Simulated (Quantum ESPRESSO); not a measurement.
## VSe2: magnetism against biaxial strain

Wanted: the trend of the moments of VSe2 with biaxial strain.

Method: PBE with U = 3.2 eV on V d (ortho-atomic projectors); plane waves with GBRV 1.5 PBE potentials, no spin-orbit coupling, in Quantum ESPRESSO 7.5.

### Step 1. Starting point

Symmetry: P-3m1, No. 164, trigonal system. Conventional cell: a = 3.356 Å, b = 3.356 Å, c = 6.104 Å, α = 90.00°, β = 90.00°, γ = 120.00°. Nearest to V lie 6 Se at 2.43 Å. Nearest to Se lie 3 V at 2.43 Å. Farther neighbours and most contacts between anions are not listed.

As a file:

```cif
data_structure
_symmetry_space_group_name_H-M 'P-3m1'
_symmetry_Int_Tables_number 164
_cell_length_a 3.3560
_cell_length_b 3.3560
_cell_length_c 6.1040
_cell_angle_alpha 90.000
_cell_angle_beta 90.000
_cell_angle_gamma 120.000
_cell_volume 59.54
loop_
_atom_site_label
_atom_site_type_symbol
_atom_site_symmetry_multiplicity
_atom_site_Wyckoff_symbol
_atom_site_fract_x
_atom_site_fract_y
_atom_site_fract_z
_atom_site_occupancy
V1 V 1 a 0.00000 0.00000 0.00000 1
Se1 Se 2 d 0.66667 0.33333 0.75873 1
```

The cell comes from Materials Project 2023-11-01, a database of computed structures, and need not be the stable phase.

### Step 2. Biaxial 0.96, ferro +

Lengths in the Cartesian xy plane scale by the factor; z is kept. Atoms keep their fractional places. Seeded atoms are those given a starting moment.

pw.in reads:

```
&CONTROL
  calculation = 'scf'
  prefix = 'pwscf'
  outdir = './tmp'
  pseudo_dir = './pseudo'
  disk_io = 'nowf'
  tprnfor = .true.
  tstress = .true.
/
&SYSTEM
  ibrav = 0
  nat = 3
  ntyp = 2
  ecutwfc = 40
  ecutrho = 280
  nbnd = 21
  occupations = 'smearing'
  smearing = 'fd'
  degauss = 0.00367493
  nspin = 2
  starting_magnetization(1) = 0.1538
  starting_magnetization(2) = 0
/
&ELECTRONS
  conv_thr = 6d-09
  electron_maxstep = 150
  mixing_beta = 0.3
/
ATOMIC_SPECIES
V      50.9415 v_pbe_v1.4.uspp.F.UPF
Se     78.9710 se_pbe_v1.uspp.F.UPF
CELL_PARAMETERS bohr
   6.0882440393    0.0000000000    0.0000000000
  -3.0441220196    5.2725735397    0.0000000000
   0.0000000000    0.0000000000   11.5348882647
ATOMIC_POSITIONS crystal
V       0.0000000000    0.0000000000    0.0000000000
Se      0.6666666700    0.3333333300    0.7587290600
Se      0.3333333300    0.6666666700    0.2412709400
K_POINTS automatic
8 8 4 0 0 0
HUBBARD {ortho-atomic}
U V-3d 3.2000
```

On the command line:

```console
> OMP_NUM_THREADS=1 mpirun -n 2 pw.x -nk 2 -in pw.in > pw.out
```

The log of the run:

```text
Program PWSCF v.7.5 starts

     Message from routine setup:
     using ibrav=0 with symmetry is DISCOURAGED, use correct ibrav instead

     K-points division:     npool     =       2
     Subspace diagonalization in iterative solution of the eigenvalue problem:

     bravais-lattice index     =            0
     lattice parameter (alat)  =       6.0882  a.u.
     unit-cell volume          =     370.2782 (a.u.)^3
     number of atoms/cell      =            3
     number of atomic types    =            2
     number of electrons       =        25.00
     number of Kohn-Sham states=           21
     kinetic-energy cutoff     =      40.0000  Ry
     charge density cutoff     =     280.0000  Ry
     scf convergence threshold =      6.0E-09
     mixing beta               =       0.3000
     number of iterations used =            8  plain     mixing
     Exchange-correlation= SLA  PW   PBE  PBE
                           (   1   4   3   4   0   0   0)
     Hubbard projectors: ortho-atomic
     Hubbard parameters of DFT+U (Dudarev formulation) in eV:
     U(V-3d) =  3.2000

     Internal variables: lda_plus_u =T, lda_plus_u_kind = 0

     Internal variables: orbital_resolved =F, hub_pot_fix =F, apply_U = F

     celldm(1)=   6.088244  celldm(2)=   0.000000  celldm(3)=   0.000000
     celldm(4)=   0.000000  celldm(5)=   0.000000  celldm(6)=   0.000000

     crystal axes: (cart. coord. in units of alat)
               a(1) = (   1.000000   0.000000   0.000000 )
               a(2) = (  -0.500000   0.866025   0.000000 )
               a(3) = (   0.000000   0.000000   1.894617 )

     reciprocal axes: (cart. coord. in units 2 pi/alat)
               b(1) = (  1.000000  0.577350 -0.000000 )
               b(2) = (  0.000000  1.154701  0.000000 )
               b(3) = (  0.000000 -0.000000  0.527811 )

     PseudoPot. # 1 for V  read from file:
     v_pbe_v1.4.uspp.F.UPF
     Pseudo is Ultrasoft + core correction, Zval = 13.0

     PseudoPot. # 2 for Se read from file:
     se_pbe_v1.uspp.F.UPF
     Pseudo is Ultrasoft + core correction, Zval =  6.0

     atomic species   valence    mass     pseudopotential
     V                13.00    50.94150     V ( 1.00)
     Se                6.00    78.97100     Se( 1.00)

     Starting magnetic structure
     atomic species   magnetization
     V               0.154
     Se              0.000

     12 Sym. Ops., with inversion, found

   Cartesian axes

     site n.     atom                  positions (alat units)
         1        V      tau(   1) = (   0.0000000   0.0000000   0.0000000  )
         2        Se     tau(   2) = (   0.5000000   0.2886751   1.4375007  )
         3        Se     tau(   3) = (  -0.0000000   0.5773502   0.4571159  )

     number of k points=    35  Fermi-Dirac smearing, width (Ry)=  0.0037
                       cart. coord. in units 2pi/alat
        k(    1) = (   0.0000000   0.0000000   0.0000000), wk =   0.0039062
        k(    2) = (   0.0000000   0.0000000   0.1319528), wk =   0.0078125
        k(    3) = (   0.0000000   0.0000000  -0.2639056), wk =   0.0039062
        k(    4) = (   0.0000000   0.1443376   0.0000000), wk =   0.0234375
        k(    5) = (   0.0000000   0.1443376   0.1319528), wk =   0.0234375
        [... 30 further k-points ...]

     Dense  grid:    29317 G-vectors     FFT dimensions: (  36,  36,  64)

     Smooth grid:    12671 G-vectors     FFT dimensions: (  25,  25,  48)

     Generating pointlists ...
     new r_m :   0.3038 (alat units)  1.8494 (a.u.) for type    1
     new r_m :   0.3038 (alat units)  1.8494 (a.u.) for type    2

     Initial potential from superposition of free atoms

     starting charge      24.9986, renormalised to      25.0000

     negative rho (up, down):  5.650E-04 4.118E-04

     STARTING HUBBARD OCCUPATIONS:

     =================== HUBBARD OCCUPATIONS ===================
     ------------------------ ATOM    1 ------------------------
     Tr[ns(  1)] (up, down, total) =   3.00000  0.00000  3.00000
     Atomic magnetic moment for atom   1 =   3.00000
     [... lines left out ...]
     Number of occupied Hubbard levels =    3.0000

     Atomic wfc used for Hubbard projectors are orthogonalized

     Starting wfcs are   18 randomized atomic wfcs +    3 random wfcs

     Self-consistent Calculation

     iteration #  1     ecut=    40.00 Ry     beta= 0.30
     Davidson diagonalization with overlap
     ethr =  1.00E-02,  avg # of iterations =  4.9

     =================== HUBBARD OCCUPATIONS ===================
     ------------------------ ATOM    1 ------------------------
     Tr[ns(  1)] (up, down, total) =   3.06385  1.05868  4.12254
     Atomic magnetic moment for atom   1 =   2.00517
     [... lines left out ...]
     Number of occupied Hubbard levels =    4.1225

     Threshold (ethr) on eigenvalues was too large:
     Diagonalizing with lowered threshold

     Davidson diagonalization with overlap
     ethr =  5.71E-04,  avg # of iterations =  1.4

     negative rho (up, down):  4.327E-04 5.860E-04

     total energy              =    -232.10577493 Ry
     estimated scf accuracy    <       0.14754527 Ry

     total magnetization       =     1.33 Bohr mag/cell
     absolute magnetization    =     2.39 Bohr mag/cell

     iteration #  2     ecut=    40.00 Ry     beta= 0.30
     Davidson diagonalization with overlap
     ethr =  5.90E-04,  avg # of iterations =  2.4

     negative rho (up, down):  4.176E-04 6.537E-04

     total energy              =    -232.12190982 Ry
     estimated scf accuracy    <       0.11496056 Ry

     total magnetization       =     1.11 Bohr mag/cell
     absolute magnetization    =     1.92 Bohr mag/cell

     [... further iterations left out ...]

     iteration # 17     ecut=    40.00 Ry     beta= 0.30
     Davidson diagonalization with overlap
     ethr =  1.18E-10,  avg # of iterations =  2.9

     negative rho (up, down):  2.222E-04 9.394E-04

     total energy              =    -232.14405355 Ry
     estimated scf accuracy    <       0.00000001 Ry

     total magnetization       =     1.21 Bohr mag/cell
     absolute magnetization    =     1.99 Bohr mag/cell

     iteration # 18     ecut=    40.00 Ry     beta= 0.30
     Davidson diagonalization with overlap
     ethr =  4.64E-11,  avg # of iterations =  2.0

     negative rho (up, down):  2.222E-04 9.394E-04

     Magnetic moment per site  (integrated on atomic sphere of radius R)
     atom   1 (R=0.304)  charge= 10.8637  magn=  1.3231
     atom   2 (R=0.304)  charge=  3.4648  magn= -0.1339
     atom   3 (R=0.304)  charge=  3.4648  magn= -0.1339

     End of self-consistent calculation

     =================== HUBBARD OCCUPATIONS ===================
     ------------------------ ATOM    1 ------------------------
     Tr[ns(  1)] (up, down, total) =   2.81546  1.14750  3.96295
     Atomic magnetic moment for atom   1 =   1.66796
     [... lines left out ...]
     Number of occupied Hubbard levels =    3.9630

     [... lines left out ...]
     the Fermi energy is    10.2629 ev

!    total energy              =    -232.14405358 Ry
     estimated scf accuracy    <          1.0E-09 Ry
     smearing contrib. (-TS)   =      -0.00095665 Ry
     internal energy E=F+TS    =    -232.14309693 Ry

     The total energy is F=E-TS. E is the sum of the following terms:
     one-electron contribution =    -114.40942204 Ry
     hartree contribution      =      67.81113593 Ry
     xc contribution           =     -79.43343724 Ry
     ewald contribution        =    -106.34623305 Ry
     Hubbard energy            =       0.23485948 Ry

     total magnetization       =     1.21 Bohr mag/cell
     absolute magnetization    =     1.99 Bohr mag/cell

     convergence has been achieved in  18 iterations

     negative rho (up, down):  2.222E-04 9.394E-04

     Forces acting on atoms (cartesian axes, Ry/au):

     atom    1 type  1   force =     0.00000000   -0.00000000    0.00000000
     atom    2 type  2   force =     0.00000000    0.00000000   -0.09278675
     atom    3 type  2   force =     0.00000000    0.00000000    0.09278675

     Total force =     0.131220     Total SCF correction =     0.000002

     Computing stress (Cartesian axis) and pressure

     negative rho (up, down):  2.222E-04 9.394E-04
          total   stress  (Ry/bohr**3)                   (kbar)     P=      228.39
   0.00155494  -0.00000000   0.00000000          228.74       -0.00        0.00
  -0.00000000   0.00155494  -0.00000000           -0.00      228.74       -0.00
   0.00000000  -0.00000000   0.00154788            0.00       -0.00      227.70

=------------------------------------------------------------------------------=
   JOB DONE.
=------------------------------------------------------------------------------=
```

It took 27 s on 2 MPI ranks of Intel Xeon Platinum 8375C at 2.90GHz (Ice Lake), shared host; peak memory 0.28 GiB; 54 s of CPU time.

Spin moment in the atom's sphere by atom:

```tsv
atom	spin moment in the atom's sphere (μB)
V1	1.32
Se2	-0.13
Se3	-0.13
```

Numbers from this step:

```yaml
smearing_term_ts: 0.01302 eV
pressure: 22.84 GPa
magnetization: 1.205 μB
absolute_magnetization: 1.989 μB
final_state: ferromagnetic
```

### Step 3. Biaxial 0.96, antiferro q=(0,1/2,1/2) +-

The wavevector q is in fractions of the reciprocal vectors of the crystal's primitive cell, as the cells of these inputs are built from it; moments change sign between cells as cos(2π q·R).

pw.in reads:

```
&CONTROL
  calculation = 'scf'
  prefix = 'pwscf'
  outdir = './tmp'
  pseudo_dir = './pseudo'
  disk_io = 'nowf'
  tprnfor = .true.
  tstress = .true.
/
&SYSTEM
  ibrav = 0
  nat = 6
  ntyp = 3
  ecutwfc = 40
  ecutrho = 280
  nbnd = 35
  occupations = 'smearing'
  smearing = 'fd'
  degauss = 0.00367493
  nspin = 2
  starting_magnetization(1) = 0.1538
  starting_magnetization(2) = -0.1538
  starting_magnetization(3) = 0
/
&ELECTRONS
  conv_thr = 1.2d-08
  electron_maxstep = 150
  mixing_beta = 0.3
/
ATOMIC_SPECIES
V1     50.9415 v_pbe_v1.4.uspp.F.UPF
V2     50.9415 v_pbe_v1.4.uspp.F.UPF
Se     78.9710 se_pbe_v1.uspp.F.UPF
CELL_PARAMETERS bohr
   6.0882440393    0.0000000000    0.0000000000
  -6.0882440393   10.5451470793    0.0000000000
  -3.0441220196    5.2725735397   11.5348882647
ATOMIC_POSITIONS crystal
V1      0.0000000000    0.0000000000    0.0000000000
V2      0.0000000000    0.5000000000    0.0000000000
Se      0.6666666700    0.7873021350    0.7587290600
Se      0.6666666700    0.2873021350    0.7587290600
Se      0.3333333300    0.2126978650    0.2412709400
Se      0.3333333300    0.7126978650    0.2412709400
K_POINTS automatic
8 4 4 0 0 0
HUBBARD {ortho-atomic}
U V1-3d 3.2000
U V2-3d 3.2000
```

The log of the run:

```text
     [... lines left out ...]
Program PWSCF v.7.5 starts
     [... lines left out ...]
     number of atoms/cell      =            6
     [... lines left out ...]
     number of electrons       =        50.00
     number of Kohn-Sham states=           35
     kinetic-energy cutoff     =      40.0000  Ry
     charge density cutoff     =     280.0000  Ry
     scf convergence threshold =      1.2E-08
     [... lines left out ...]
      4 Sym. Ops., with inversion, found
     [... lines left out ...]
     number of k points=    56  Fermi-Dirac smearing, width (Ry)=  0.0037
     [... lines left out ...]
     iteration # 23     ecut=    40.00 Ry     beta= 0.30
     [... lines left out ...]
     Magnetic moment per site  (integrated on atomic sphere of radius R)
     atom   1 (R=0.304)  charge= 10.8726  magn=  1.2896
     atom   2 (R=0.304)  charge= 10.8726  magn= -1.2896
     atom   3 (R=0.304)  charge=  3.4638  magn=  0.0363
     atom   4 (R=0.304)  charge=  3.4638  magn= -0.0363
     atom   5 (R=0.304)  charge=  3.4638  magn=  0.0363
     atom   6 (R=0.304)  charge=  3.4638  magn= -0.0363
     [... lines left out ...]
     Tr[ns(  1)] (up, down, total) =   2.77456  1.18733  3.96189
     [... lines left out ...]
     Tr[ns(  2)] (up, down, total) =   1.18732  2.77455  3.96188
     [... lines left out ...]
     the Fermi energy is     9.9672 ev
!    total energy              =    -464.30223557 Ry
     estimated scf accuracy    <          1.1E-09 Ry
     smearing contrib. (-TS)   =      -0.00185049 Ry
     [... lines left out ...]
     total magnetization       =    -0.00 Bohr mag/cell
     absolute magnetization    =     3.38 Bohr mag/cell
     convergence has been achieved in  23 iterations
     [... lines left out ...]
     Total force =     0.198416     Total SCF correction =     0.000027
     [... lines left out ...]
          total   stress  (Ry/bohr**3)                   (kbar)     P=      235.56
     [... lines left out ...]
```

Elapsed: 3.5 min, on 2 MPI ranks; peak memory 0.61 GiB.

Spin moment in the atom's sphere by atom:

```tsv
atom	spin moment in the atom's sphere (μB)
V1	1.29
V2	-1.29
Se3	0.04
Se4	-0.04
Se5	0.04
Se6	-0.04
```

Numbers from this step:

```
smearing term TS       : 0.02518 eV
pressure               : 23.56 GPa
magnetization          : 0 μB
absolute magnetization : 3.383 μB
final state            : antiferromagnetic
```

[end of part 1 of 2]

[Logs and program files are shortened in this print: banners, set-up blocks, solver, clock and traceback lines can be left out without a mark of their own.]

[Logs are printed without paths, hosts, clocks, repeated set-up lines and the standing remarks that a program may print on its own settings, such as how far it seeks lower states.]

[Hosts, paths, dates, database ids (printed as entryN), source tags and the programs' standing remarks are cut or masked in the printed files.]

[Where a cell is said to come from a database of computed structures, the database is the Materials Project.]
